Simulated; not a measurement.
# NbC (Niobocarbide, Fm-3m) under uniaxial strain along [001], part 2 of 2

Aim: how do the optical modes of NbC (Niobocarbide, Fm-3m) shift and split under this strain?

DFT LDA, scalar-relativistic, plane waves, PAW; PAW set soft_1.

So far, highest optical mode at the zone centre (no LO-TO term) (cm⁻¹): step 5 (modes at rest) 555; step 7 (strain 4 %) 566.

### Step 8. A member of the series: uniaxial strain of -4 % along [001]

The cell takes a uniaxial strain of -4 % along [001]. The strained length and the angles are held, while the rest of the cell and the atoms relax.

Contents of input.yaml:

```yaml
crystal:
  lattice:
    - [0.0, 2.2235952739, 2.1249073064]
    - [2.2235952739, 0.0, 2.1249073064]
    - [2.2235952739, 2.2235952739, 0.0]
  atoms:
    - { symbol: C, position: [0.5, 0.5, 0.5] }
    - { symbol: Nb, position: [0.0, 0.0, 0.0] }
  conventional_axes: [[-1, 1, 1], [1, -1, 1], [1, 1, -1]]
kpoints:
  mp_grid: { grid: [16, 16, 16] }
hamiltonian:
  xc: lda
  pseudopotentials: { kind: paw, paw: { folder: soft_1 }, xc_functional: pbe }
scf:
  occupations: { method: methfessel_paxton, width: 0.2 }
output:
  forces: true
  stress: true
  eigenvalues: true
relax:
  adjacent_minimum: "off"
  f_tol: 0.001
  max_steps: 60
  cell: { stress_tol: 0.01, fix: [c, angles] }
```

Launch:

```bash
dft run input.yaml --threads 4 --pin off --max-ram 10240MiB --backend cpu --events-out ev --progress --plain --runs-dir out
```

Numbers of over 12 decimals in the logs are rounded to 6 here.

Output:

```text
[...]
Crystal: 2 atoms, lattice volume = 21.013 Å³
Basis set: ecut = 420 eV, 395 PW (Γ)
Bands: 13, of which v1, the nominal top of the filled ones, is band 9 counted from 1 (8 counted from 0)
Symmetry: 16 space group operations
[...]
k-points: 349 of 4096
[...]
k-point 348: bands = [... 5 lower, 15.1863, 16.4029, 18.2479, 18.2479, 21.9992, 23.2909, 23.2909, 27.4816]
--- Relaxed structure (3 steps of the walk, 3 accepted, 1 SCFs on fresh bases) ---
[...]
cell:  # Å, volume = 21.0862 Å³
    - [0.0, 2.227484, 2.1249073064]
    - [2.227484, 0.0, 2.1249073064]
    - [2.227484, 2.227484, 0.0]
  atoms:
    - { symbol: C, position: [0.500000, 0.500000, 0.500000] }
    - { symbol: Nb, position: [0, 0, 0] }
[key lines of the parts left out:]
SCF converged after 5 iterations
Free energy (F): -4686.777358 eV
Fermi energy:    19.775738 eV
P = ⅓ Tr σ = 11.6243 GPa (116.243 kbar)
```

The job ended after 6.3 s (4 threads of Arm Neoverse V1, shared host; peak memory 0.4 GiB).

Step by step:

```
step  energy less that of the first step (eV)  largest force component (eV/Å)  pressure (GPa)  volume (Å³)
   1                                   0.0000                          0.0000           12.83        21.01
   2                                  -0.0002                          0.0000           11.30        21.11
   3                                  -0.0003                          0.0000           11.62        21.09
  4*                                  -0.0003                          0.0000           11.62        21.09
```

Relaxation steps marked * repeat the geometry before them on a plane-wave basis chosen anew for their cell, so energy and pressure can jump there.

The run keeps the 16 symmetry operations that it works with, so distortions that break them were not tested.

```csv
"conventional cell, symmetrised",before,after,change
a (Å),3.145,3.150,+0.2 %
b (Å),3.145,3.150,+0.2 %
c (Å),4.250,4.250,+0.0 %
volume (Å³/atom),10.51,10.54,+0.4 %
```

The relaxed structure:

```cif
data_structure
_symmetry_space_group_name_H-M 'P 1'
_symmetry_Int_Tables_number 1
_cell_length_a 3.0785
_cell_length_b 3.0785
_cell_length_c 3.1501
_cell_angle_alpha 59.227
_cell_angle_beta 59.227
_cell_angle_gamma 61.547
_cell_volume 21.09
loop_
_atom_site_label
_atom_site_type_symbol
_atom_site_fract_x
_atom_site_fract_y
_atom_site_fract_z
_atom_site_occupancy
C1 C 0.50000 0.50000 0.50000 1
Nb2 Nb 0.00000 0.00000 0.00000 1
```

This step gave:

* pressure: 11.62 GPa
* volume per atom: 10.54 Å³

The forces vanish by symmetry.

The cell grew by 0.4 % in volume.

### Step 9. Zone-centre modes of the member: uniaxial strain of -4 % along [001]

The zone-centre modes follow for uniaxial strain of -4 % along [001].

input.yaml, the sections that differ from step 8:

```yaml
crystal:
  lattice:
    - [0.0, 2.2274836987, 2.1249073064]
    - [2.2274836987, 0.0, 2.1249073064]
    - [2.2274836987, 2.2274836987, 0.0]
  atoms:
    - { symbol: C, position: [0.5, 0.5, 0.5] }
    - { symbol: Nb, position: [0.0, 0.0, 0.0] }
output:
  eigenvalues: true
phonons:
  method: dfpt
# kpoints, hamiltonian, scf: as in step 8
# relax: removed
```

Output:

```text
[...]
Crystal: 2 atoms, lattice volume = 21.086 Å³
Basis set: ecut = 420 eV, 395 PW (Γ), exchange–correlation on 48×48×48 points (8 copies of the dense FFT grid, shifted against one another)
Bands: 13, of which v1, the nominal top of the filled ones, is band 9 counted from 1 (8 counted from 0)
Symmetry: 16 space group operations
k-points: 621 of 4096 (irreducible under 8 space group operations)
[...]
k-point 2: bands = [... 5 lower, 16.9004, 17.1634, 17.4804, 18.8817, 19.0711, 20.1998, 22.2006, 22.7182, ... 4 higher]
  k-point 620: bands = [... 5 lower, 15.1863, 16.4029, 18.2479, 18.2479, 21.9992, 23.2909, 23.2909, 27.4816, ... 4 higher]
[...]
ASR residual: 1.251e-4 → 0.000e0 eV/Å²; symmetrization residual: 1.403e-6 eV/Å²
  ASR residual per site (eV/Å²): 1.30e-5 1.25e-4
  Γ frequencies (cm⁻¹): 0.00 0.00 0.00 520.45 520.45 688.35
[...]
[key lines of the parts left out:]
SCF converged after 9 iterations
Free energy (F): -4686.777359 eV
Fermi energy:    19.775737 eV
```

Run time: 21 s. Hardware: 4 threads; peak memory 0.78 GiB; 78 s of CPU time.

This step gave:

```yaml
sum_rule_residual_before_enforcement: 1.25e-4 eV/Å²
highest_optical_mode_at_the_zone_centre_no_lo_to_term: 688.4 cm⁻¹
lowest_optical_zone_centre_mode: 520.5 cm⁻¹
```

Patterns of degenerate modes are one choice out of their space. The modes at Γ (shares of kinetic energy by element, %):

| mode | frequency (cm⁻¹) | symmetry | C % | Nb % |
| --- | --- | --- | --- | --- |
| 1 | 0.0 | acoustic | 11 | 89 |
| 2 | 0.0 | acoustic | 11 | 89 |
| 3 | 0.0 | acoustic | 11 | 89 |
| 4 | 520.5 | Eu | 89 | 11 |
| 5 | 520.5 | Eu | 89 | 11 |
| 6 | 688.4 | A2u | 89 | 11 |

Displacements in mode 5 (520.5 cm⁻¹), the largest set to 1:
```
C1   0.00  1.00  0.00
Nb2  0.00 -0.13  0.00
```

Displacements in mode 6 (688.4 cm⁻¹), the largest set to 1:
```
C1   0.00  0.00  1.00
Nb2  0.00  0.00 -0.13
```

The lowest optical mode is real, 520 cm⁻¹, and the highest lies at 688.4 cm⁻¹.

For the highest optical mode at the zone centre (no LO-TO term), step 5 gave 555 cm⁻¹; this run, with strain -4 %, gives 688 cm⁻¹ (+24 %).

### Step 10. All members side by side

The members are set side by side, also those not shown above.

Stress is positive in compression; energies are extrapolated to zero smearing, and E0 is that at rest; the edges not held and the atoms are relaxed in each cell; all runs use 16×16×16 k points and Methfessel-Paxton smearing of 0.2 eV. State of the crystal along the series:

```csv
strain (%),stress along the axis (GPa),free strain along [100] (%),free strain along [010] (%),E - E0 (meV/atom)
-4,34.87,0.6342,0.6342,44.79
-3,25,0.4586,0.4586,24.3
-2,15.85,0.2987,0.2987,10.38
-1,7.513,0.1472,0.1472,2.494
0,0.007305,0,0,0
1,-6.799,-0.1373,-0.1373,2.323
2,-12.94,-0.2695,-0.2695,9.028
3,-18.33,-0.4016,-0.4016,19.64
4,-22.97,-0.5364,-0.5364,33.58
```

Optical modes are counted from below at rest and tracked from member to member by their patterns, and modes that stay within 0.3 cm⁻¹ of each other stand once; labels, where given, are those at rest; the edges not held and the atoms are relaxed in each cell; all runs use 16×16×16 k points and Methfessel-Paxton smearing of 0.2 eV. Optical modes along the series:

```csv
strain (%),"optical mode 1 T1u, singlet (cm⁻¹)","optical mode 2 T1u, doublet (cm⁻¹)"
-4,688.4,520.5
-3,653.6,532.5
-2,620.1,541.9
-1,587.3,549
0,554.6,554.6
1,521.3,559
2,487.1,562.4
3,452.8,564.7
4,419.1,566.2
```

Value and slope at zero strain of a cubic (a lower polynomial where under five rows exist) through the rows within 2 % of rest. Slopes at rest:

| mode | frequency (cm⁻¹) | shift per percent of strain (cm⁻¹) | shift per GPa of compressive stress (cm⁻¹) |
| --- | --- | --- | --- |
| optical mode 1 T1u, singlet | 554.5 | -32.92 | 4.61 |
| optical mode 2 T1u, doublet | 554.6 | 4.95 | -0.69 |

### Step 11. Summary of results

```yaml
members: 9
highest_optical_mode_at_the_zone_centre_no_lo_to_term_at_rest: 554.6 cm⁻¹
young_s_modulus_along_001: 714 GPa
optical_mode_1_t1u_singlet_shift_per_percent: -32.92 cm⁻¹
optical_mode_2_t1u_doublet_shift_per_percent: 4.95 cm⁻¹
```

In words: The stress changes by 7.14 GPa for each percent, a Young’s modulus of 714 GPa along [001]. For each percent the free edge responds with -0.14 %. The strain lowers the symmetry: the level at 554.6 cm⁻¹ splits, into 688.4 and 520.5 cm⁻¹ at -4 %. Within 2 % of rest optical mode 2 T1u, doublet bends away from a straight line, so a single slope holds only near rest. The fastest shift in the table of slopes is -32.9 cm⁻¹ for each percent (optical mode 1 T1u, singlet), or 4.6 cm⁻¹ for each GPa of compressive stress. For small strain, the measured shift of a line that Raman or infrared light can see, divided by its slope, estimates the stress, if the state of stress is of this kind. These are harmonic frequencies at zero temperature: anharmonic shifts, linewidths and thermal expansion are left out. With no gap, or one that is small against the smearing, the frequencies hang on the k mesh and the smearing, most of all near Kohn anomalies. The runs are without spin polarisation, although the cell has an odd electron count. The PAW files were made for PBE; the program adapts parts of them to the functional of the run, but their partial waves stay those of PBE, an approximation that was not tested in this session. Only the zone centre was solved, so an instability at another wavevector cannot show here.

[Logs are printed without paths, hosts, clocks, repeated set-up lines and the standing remarks that a program may print on its own settings, such as how far it seeks lower states.]

[Hosts, paths, dates, database ids (printed as entryN), source tags and the programs' standing remarks are cut or masked in the printed files.]
